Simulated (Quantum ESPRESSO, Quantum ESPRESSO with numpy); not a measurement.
# TiO2 (Rutile): deformation potentials from strained cells, part 2 of 2

Wanted: volume and shear deformation potentials of TiO2 (Rutile), with elastic constants from the same runs.

Quantum ESPRESSO 7.5; DFT PBEsol, scalar-relativistic, plane waves, PseudoDojo norm-conserving pseudopotentials.

So far. Step 2 (Ground state): At this level the gap is 1.88 eV on the k-mesh of the self-consistent run, which can miss the band edges. Step 3 (Curvature at the band edges): The refined gap is 1.882 eV, within a few meV of the value on the ground-state mesh.

## 9. Strained cell: along z, +1 %

Input file bands.in:

```
 &control
  verbosity = 'high'
    calculation='bands',
    prefix='x',
    outdir='./tmp',
    pseudo_dir='./pseudo',
 /
 &system
  nbnd = 33
    ibrav=0,
    nat=6,
    ntyp=2,
    ecutwfc=84.0,
    occupations='fixed',
 /
 &electrons
  diago_full_acc = .true.
  diago_thr_init = 1.0d-9
    conv_thr=1.0d-10,
    mixing_beta=0.7,
    electron_maxstep=100,
 /
 ATOMIC_SPECIES
 Ti     47.8670  Ti.upf
 O      15.9990  O.upf
CELL_PARAMETERS angstrom
     4.592200000    0.000000000    0.000000000
     0.000000000    4.592200000    0.000000000
     0.000000000    0.000000000    2.986974000
ATOMIC_POSITIONS crystal
 Ti     0.000000000   0.000000000   0.000000000
 Ti     0.500000000   0.500000000   0.500000000
 O      0.305211523   0.305211523   0.000000000
 O      0.194788477   0.805211523   0.500000000
 O      0.694788477   0.694788477   0.000000000
 O      0.805211523   0.194788477   0.500000000
K_POINTS crystal
 5
   0.000000000  0.000000000  0.000000000 1
   0.000000000  0.500000000  0.500000000 1
   0.500000000  0.000000000  0.500000000 1
   0.500000000  0.500000000  0.000000000 1
   0.000000000  0.000000000  0.000000000 1
```

Launch:

```
OMP_NUM_THREADS=1 mpirun -n 4 pw.x -nk 4 -in bands.in > bands.out
```

Log:

```text
[banner, memory and clock lines left out]
Program PWSCF v.7.5

     Atomic positions and unit cell read from directory:
     ./tmp/x.save/

     Message from routine setup:
     using ibrav=0 with symmetry is DISCOURAGED, use correct ibrav instead

     G-vector sticks info

     bravais-lattice index     =            0
     lattice parameter (alat)  =       8.6780  a.u.
     unit-cell volume          =     425.0790 (a.u.)^3
     number of atoms/cell      =            6
     number of atomic types    =            2
     number of electrons       =        48.00
[...]
15.5299

          k = 0.0000 0.5000 0.7687 (  5540 PWs)   bands (ev):

[...]
15.9885

          k = 0.5000 0.0000 0.7687 (  5540 PWs)   bands (ev):

[...]
15.9885

          k = 0.5000 0.5000 0.0000 (  5524 PWs)   bands (ev):

[...]
15.5191

     [... levels at further points cut ...]
          k = 0.0000 0.0000 0.0000 (  5561 PWs)   bands (ev):

[...]
5.0644   6.3728   6.3728   6.8590   8.1759   8.4751   8.4751   8.9298
    10.7793  11.0820  11.2837  11.3737  11.3737  13.3249  13.4716  15.5299
    15.5299

     XML data file, pseudopotentials, collected wavefunctions
```

The job ended after 4 s (4 MPI ranks of Arm Neoverse V2, shared host; peak memory 0.17 GiB).

From the highest filled level of the list; bands 1 to 24 are filled. Levels at the listed points:

| k1 | k2 | k3 | band 22 (eV) | band 23 (eV) | band 24 (eV) | band 25 (eV) | band 26 (eV) | band 27 (eV) |
| --- | --- | --- | --- | --- | --- | --- | --- | --- |
| 0 | 0 | 0 | -0.4548 | -0.4548 | 0 | 1.849 | 2.152 | 2.354 |
| 0 | 0.5 | 0.5 | -2.056 | -1.044 | -1.044 | 1.871 | 1.871 | 3.087 |
| 0.5 | 0 | 0.5 | -2.056 | -1.044 | -1.044 | 1.871 | 1.871 | 3.087 |
| 0.5 | 0.5 | 0 | -1.375 | -1.067 | -1.067 | 1.897 | 1.897 | 2.467 |
| 0 | 0 | 0 | -0.4548 | -0.4548 | 0 | 1.849 | 2.152 | 2.354 |

## 10. Ground state of the strained cell: along z, -1 %

The same strain reversed: the difference of the two runs gives the linear term.

The cell differs from the one that the last finished run ended in (c 2.987 → 2.928 Å).

Input file relax.in:

```
 &control
    calculation='relax',
    prefix='x',
    outdir='./tmp',
    pseudo_dir='./pseudo',
    tprnfor=.true.,
    tstress=.true.,
    forc_conv_thr=1.5d-04,
    etot_conv_thr=1.0d-06,
    nstep=40,
 /
 &system
    ibrav=0,
    nat=6,
    ntyp=2,
    ecutwfc=84.0,
    occupations='fixed',
    nbnd=26,
 /
 &electrons
    conv_thr=1.0d-10,
    mixing_beta=0.7,
    electron_maxstep=100,
 /
 &ions
 /
ATOMIC_SPECIES
 Ti     47.8670  Ti.upf
 O      15.9990  O.upf
CELL_PARAMETERS angstrom
     4.592200000    0.000000000    0.000000000
     0.000000000    4.592200000    0.000000000
     0.000000000    0.000000000    2.927826000
ATOMIC_POSITIONS crystal
 Ti     0.000000000   0.000000000   0.000000000
 Ti     0.500000000   0.500000000   0.500000000
 O      0.304960000   0.304960000   0.000000000
 O      0.195040000   0.804960000   0.500000000
 O      0.695040000   0.695040000   0.000000000
 O      0.804960000   0.195040000   0.500000000
K_POINTS automatic
 6 6 8 0 0 0
```

Launch:

```
OMP_NUM_THREADS=1 mpirun -n 4 pw.x -nk 4 -in relax.in > relax.out
```

Log:

```text
[banner, memory and clock lines left out]
Program PWSCF v.7.5

     Message from routine setup:
     using ibrav=0 with symmetry is DISCOURAGED, use correct ibrav instead

     G-vector sticks info

     bravais-lattice index     =            0
     lattice parameter (alat)  =       8.6780  a.u.
     unit-cell volume          =     416.6616 (a.u.)^3
     number of atoms/cell      =            6
     number of atomic types    =            2
     number of electrons       =        48.00
[...]
bfgs converged in   4 scf cycles and   3 bfgs steps
     (criteria: energy <  1.0E-06 Ry, force <  1.5E-04 Ry/Bohr)

     End of BFGS Geometry Optimization

     Final energy             =    -369.8098649002 Ry

     File ./tmp/x.bfgs deleted, as requested
Begin final coordinates

ATOMIC_POSITIONS (crystal)
[...]
O                0.6955927985        0.6955927985       -0.0000000000
O                0.8044072015        0.1955927985        0.5000000000
End final coordinates

     XML data file, charge density, pseudopotentials, collected wavefunctions
[key lines of the parts left out:]
!    total energy              =    -369.80986490 Ry
convergence has been achieved in   7 iterations
```

Run time: 2.9 min. Hardware: 4 MPI ranks; peak memory 0.17 GiB.

Hardly anything moved in the relaxation; the energy changed by under 0.2 meV an atom.

## 11. Strained cell: along z, -1 %

bands.in: that of step 9 with these lines changed.

```diff
@@ -28,3 +28,3 @@
      0.000000000    4.592200000    0.000000000
-     0.000000000    0.000000000    2.986974000
+     0.000000000    0.000000000    2.927826000
 ATOMIC_POSITIONS crystal
@@ -32,6 +32,6 @@
  Ti     0.500000000   0.500000000   0.500000000
- O      0.305211523   0.305211523   0.000000000
- O      0.194788477   0.805211523   0.500000000
- O      0.694788477   0.694788477   0.000000000
- O      0.805211523   0.194788477   0.500000000
+ O      0.304407202   0.304407202   0.000000000
+ O      0.195592798   0.804407202   0.500000000
+ O      0.695592798   0.695592798   0.000000000
+ O      0.804407202   0.195592798   0.500000000
 K_POINTS crystal
```

Launch:

```
OMP_NUM_THREADS=1 mpirun -n 4 pw.x -nk 4 -in bands.in > bands.out
```

Log:

```text
[banner, memory and clock lines left out]
Program PWSCF v.7.5

     Atomic positions and unit cell read from directory:
     ./tmp/x.save/

     Message from routine setup:
     using ibrav=0 with symmetry is DISCOURAGED, use correct ibrav instead

     G-vector sticks info

     bravais-lattice index     =            0
     lattice parameter (alat)  =       8.6780  a.u.
     unit-cell volume          =     416.6616 (a.u.)^3
     number of atoms/cell      =            6
     number of atomic types    =            2
     number of electrons       =        48.00
[...]
16.0031

          k = 0.0000 0.5000 0.7842 (  5436 PWs)   bands (ev):

[...]
16.5417

          k = 0.5000 0.0000 0.7842 (  5436 PWs)   bands (ev):

[...]
16.5417

          k = 0.5000 0.5000 0.0000 (  5380 PWs)   bands (ev):

[...]
15.9924

     [... levels at further points cut ...]
          k = 0.0000 0.0000 0.0000 (  5393 PWs)   bands (ev):

[...]
5.3330   6.5512   6.5512   7.2306   8.4966   8.7084   8.7084   9.1692
    11.0707  11.3402  11.6728  11.7724  11.7724  13.7443  13.9123  16.0031
    16.0031

     XML data file, pseudopotentials, collected wavefunctions
```

Elapsed: 4 s, on 4 MPI ranks; peak memory 0.17 GiB.

From the highest filled level of the list; bands 1 to 24 are filled. Levels at the listed points:

| k1 | k2 | k3 | band 22 (eV) | band 23 (eV) | band 24 (eV) | band 25 (eV) | band 26 (eV) | band 27 (eV) |
| --- | --- | --- | --- | --- | --- | --- | --- | --- |
| 0 | 0 | 0 | -0.4607 | -0.4607 | 0 | 1.901 | 2.171 | 2.504 |
| 0 | 0.5 | 0.5 | -2.082 | -1.052 | -1.052 | 1.946 | 1.946 | 3.372 |
| 0.5 | 0 | 0.5 | -2.082 | -1.052 | -1.052 | 1.946 | 1.946 | 3.372 |
| 0.5 | 0.5 | 0 | -1.27 | -1.093 | -1.093 | 1.933 | 1.933 | 2.626 |
| 0 | 0 | 0 | -0.4607 | -0.4607 | 0 | 1.901 | 2.171 | 2.504 |

## 12. Deformation potentials

Levels of different cells share no zero. Differences between bands need none; single edges are taken against the potential at the nuclei and a deep semicore band.

This step: DFT PBEsol, scalar-relativistic, plane waves, PseudoDojo norm-conserving pseudopotentials (Quantum ESPRESSO with numpy post-processing).

Numbers from this step:

| Quantity | Value |
| --- | --- |
| modulus for uniform scaling (Voigt) | 225.2 GPa |
| conduction volume potential | 1.856 eV, from the deepest semicore band |
| valence volume potential | 2.827 eV, from the deepest semicore band |
| bulk modulus | 215.8 GPa |
| volume deformation potential of the gap | -0.97 eV, dE_gap/dlnV |
| pressure coefficient of the gap | 2.8 meV/GPa |

Central differences at +-0.01; hydro per unit volume strain; mean over a degenerate set; potential at the nuclei: smooth potential under a Gaussian of 0.2 Å, mean over atoms; neither reference gives absolute potentials. Deformation, by row:

| strain | band | point | kx (Å⁻¹) | ky (Å⁻¹) | kz (Å⁻¹) | dE/d(strain), from the electrostatic potential at the nuclei (eV) | the same from the deepest semicore band (eV) | lowest branch less the mean (eV) | highest branch less the mean (eV) |
| --- | --- | --- | --- | --- | --- | --- | --- | --- | --- |
| hydro | conduction | Γ | 0 | 0 | 0 | -0.088 | 1.856 | - | - |
| hydro | conduction | R | 0 | -0.684 | -1.062 | -0.497 | 1.448 | 0 | 0 |
| hydro | conduction | M | -0.684 | -0.684 | 0 | -0.014 | 1.931 | 0 | 0 |
| hydro | valence | Γ | 0 | 0 | 0 | 0.882 | 2.827 | - | - |
| zz | conduction | Γ | 0 | 0 | 0 | 1.144 | 4.214 | - | - |
| zz | conduction | R | 0 | -0.684 | -1.062 | 0.028 | 3.098 | 0 | 0 |
| zz | conduction | M | -0.684 | -0.684 | 0 | 1.971 | 5.041 | 0 | 0 |
| zz | valence | Γ | 0 | 0 | 0 | 3.747 | 6.817 | - | - |

One per cent more volume, by uniform scaling, moves the gap of 1.88 eV by -10 meV.

## 13. Ground state of the strained cell: along x, +1 %

A run of this session that gave no result, listed at the end.

This step: DFT PBEsol, scalar-relativistic, plane waves, PseudoDojo norm-conserving pseudopotentials (Quantum ESPRESSO 7.5).

The cell differs from the one that the last finished run ended in (a 4.592 → 4.638 Å, c 2.928 → 2.957 Å).

relax.in: that of step 10 with these lines changed.

```diff
@@ -30,5 +30,5 @@
 CELL_PARAMETERS angstrom
-     4.592200000    0.000000000    0.000000000
+     4.638122000    0.000000000    0.000000000
      0.000000000    4.592200000    0.000000000
-     0.000000000    0.000000000    2.927826000
+     0.000000000    0.000000000    2.957400000
 ATOMIC_POSITIONS crystal
```

Launch:

```
OMP_NUM_THREADS=1 mpirun -n 4 pw.x -nk 4 -in relax.in > relax.out
```

Log:

```text
[banner, memory and clock lines left out]
Program PWSCF v.7.5

     Message from routine setup:
     using ibrav=0 with symmetry is DISCOURAGED, use correct ibrav instead

     G-vector sticks info

     bravais-lattice index     =            0
     lattice parameter (alat)  =       8.7648  a.u.
     unit-cell volume          =     425.0790 (a.u.)^3
     number of atoms/cell      =            6
     number of atomic types    =            2
     number of electrons       =        48.00
     number of Kohn-Sham states=           26
     kinetic-energy cutoff     =      84.0000  Ry
     charge density cutoff     =     336.0000  Ry
     scf convergence threshold =      1.0E-10
     mixing beta               =       0.7000
     number of iterations used =            8  plain     mixing
     energy convergence thresh.=      1.0E-06
     force convergence thresh. =      1.5E-04
     Exchange-correlation= PBESOL
                           (   1   4  10   8   0   0   0)
     nstep                     =           40

     celldm(1)=   8.764780  celldm(2)=   0.000000  celldm(3)=   0.000000
     celldm(4)=   0.000000  celldm(5)=   0.000000  celldm(6)=   0.000000

     crystal axes: (cart. coord. in units of alat)
               a(1) = (   1.000000   0.000000   0.000000 )
               a(2) = (   0.000000   0.990099   0.000000 )
               a(3) = (   0.000000   0.000000   0.637629 )

     reciprocal axes: (cart. coord. in units 2 pi/alat)
               b(1) = (  1.000000  0.000000  0.000000 )
               b(2) = (  0.000000  1.010000  0.000000 )
               b(3) = (  0.000000  0.000000  1.568311 )

     PseudoPot. # 1 for Ti read from file:
     ./pseudo/Ti.upf
     Pseudo is Norm-conserving + core correction, Zval = 12.0
     Using radial grid of 1586 points,  6 beta functions with:
                l(1) =   0
                l(2) =   0
                l(3) =   1
[...]
PseudoPot. # 2 for O  read from file:
     ./pseudo/O.upf
     Pseudo is Norm-conserving + core correction, Zval =  6.0
     Using radial grid of  936 points,  5 beta functions with:
[...]
l(4) =   1
                l(5) =   2

     atomic species   valence    mass     pseudopotential
     Ti               12.00    47.86700     Ti( 1.00)
     O                 6.00    15.99900     O ( 1.00)

      8 Sym. Ops., with inversion, found ( 4 have fractional translation)

   Cartesian axes

     site n.     atom                  positions (alat units)
         1        Ti     tau(   1) = (   0.0000000   0.0000000   0.0000000  )
         2        Ti     tau(   2) = (   0.5000000   0.4950495   0.3188144  )
         3        O      tau(   3) = (   0.3049600   0.3019406   0.0000000  )
         4        O      tau(   4) = (   0.1950400   0.7969901   0.3188144  )
[...]
k =-0.5000 0.1683-0.7842 (  5540 PWs)   bands (ev):

[...]
k =-0.5000 0.3367 0.3921 (  5516 PWs)   bands (ev):

[...]
k =-0.5000 0.3367 0.5881 (  5528 PWs)   bands (ev):

[...]
k =-0.5000 0.3367-0.7842 (  5536 PWs)   bands (ev):

[...]
k =-0.5000-0.5050 0.3921 (  5528 PWs)   bands (ev):

[...]
k =-0.5000-0.5050 0.5881 (  5520 PWs)   bands (ev):

[...]
11.6912  11.6912

          k =-0.5000-0.5050-0.7842 (  5528 PWs)   bands (ev):

[...]
-7.8573  -7.8573  -7.5519  -7.5519   4.1605   4.1605   4.3030   4.3030
     5.3683   5.3683   6.1469   6.1469   7.6270   7.6270   8.1978   8.1978
    11.4695  11.4695

     highest occupied, lowest unoccupied level (ev):     8.8753   10.7585

!    total energy              =    -369.80868618 Ry
[...]
The total energy is the sum of the following terms:
     one-electron contribution =    -124.55070090 Ry
     hartree contribution      =      85.47263169 Ry
     xc contribution           =     -67.41344168 Ry
     ewald contribution        =    -263.31717529 Ry

     convergence has been achieved in  10 iterations

     Forces acting on atoms (cartesian axes, Ry/au):

[...]
atom    5 type  2   force =     0.00007632    0.00076495   -0.00000000
     atom    6 type  2   force =    -0.00007632    0.00076495    0.00000000

     Total force =     0.001537     Total SCF correction =     0.000000

     Computing stress (Cartesian axis) and pressure

          total   stress  (Ry/bohr**3)                   (kbar)     P=      -42.39
[...]
0.00000000  -0.00021718   0.00000000            0.00      -31.95        0.00
   0.00000000   0.00000000  -0.00034579            0.00        0.00      -50.87

     Energy error            =      2.6E-06 Ry
     Gradient error          =      7.6E-04 Ry/Bohr

     number of scf cycles    =   5
     number of bfgs steps    =   4

     energy             old  =    -369.8086835885 Ry
     energy             new  =    -369.8086861764 Ry

     CASE: energy            _new < energy            _old

     new trust radius        =       0.0021712431 bohr
     new conv_thr            =            2.6E-12 Ry

ATOMIC_POSITIONS (crystal)
[...]
O                0.6940229723        0.6952336124        0.0000000000
O                0.8059770277        0.1952336124        0.5000000000

     Writing config-only to output data dir ./tmp/x.save/ :
     XML data file
     NEW-OLD atomic charge density approx. for the potential

     per-process dynamical memory:    92.2 Mb

     Self-consistent Calculation

[...]
Threshold (ethr) on eigenvalues was too large:
     Diagonalizing with lowered threshold

[...]
ethr =  1.20E-11,  avg # of iterations =  5.8

     total energy              =    -369.80868924 Ry
     estimated scf accuracy    <       0.00000001 Ry

     iteration #  5     ecut=    84.00 Ry     beta= 0.70
     Davidson diagonalization with overlap
     ethr =  1.20E-11,  avg # of iterations =  4.6

     total energy              =    -369.80868925 Ry
     estimated scf accuracy    <          5.7E-11 Ry

     iteration #  6     ecut=    84.00 Ry     beta= 0.70
     Davidson diagonalization with overlap
```

Wall time 5.7 min (4 MPI ranks); peak memory 0.17 GiB.

The run was cut off at the time limit before the relaxation met all its tests.

## 14. What came out

```json
{
  "modulus for uniform scaling (Voigt)": "225.2 GPa",
  "conduction volume potential": "1.856 eV, from the deepest semicore band",
  "valence volume potential": "2.827 eV, from the deepest semicore band",
  "bulk modulus": "215.8 GPa",
  "volume deformation potential of the gap": "-0.97 eV, dE_gap/dlnV",
  "pressure coefficient of the gap": "2.8 meV/GPa"
}
```

**Reading.** The gap changes by -0.97 eV per unit of uniform volume strain, and by 3 meV per GPa of hydrostatic pressure. Uniform shrinking of the cell opens the gap. Differences between bands need no reference. Shifts of a single edge depend on the reference, and neither one used here is absolute. Below cubic symmetry pressure strains the axes unequally, so the pressure coefficient is built from the potentials along the axes and differs from −a/B.

[Launcher and loader lines and one remark on files are left out of these logs.]

[Logs are printed without paths, hosts, clocks, repeated set-up lines and the standing remarks that a program may print on its own settings, such as how far it seeks lower states.]

[Hosts, paths, dates, database ids (printed as entryN), source tags and the programs' standing remarks are cut or masked in the printed files.]
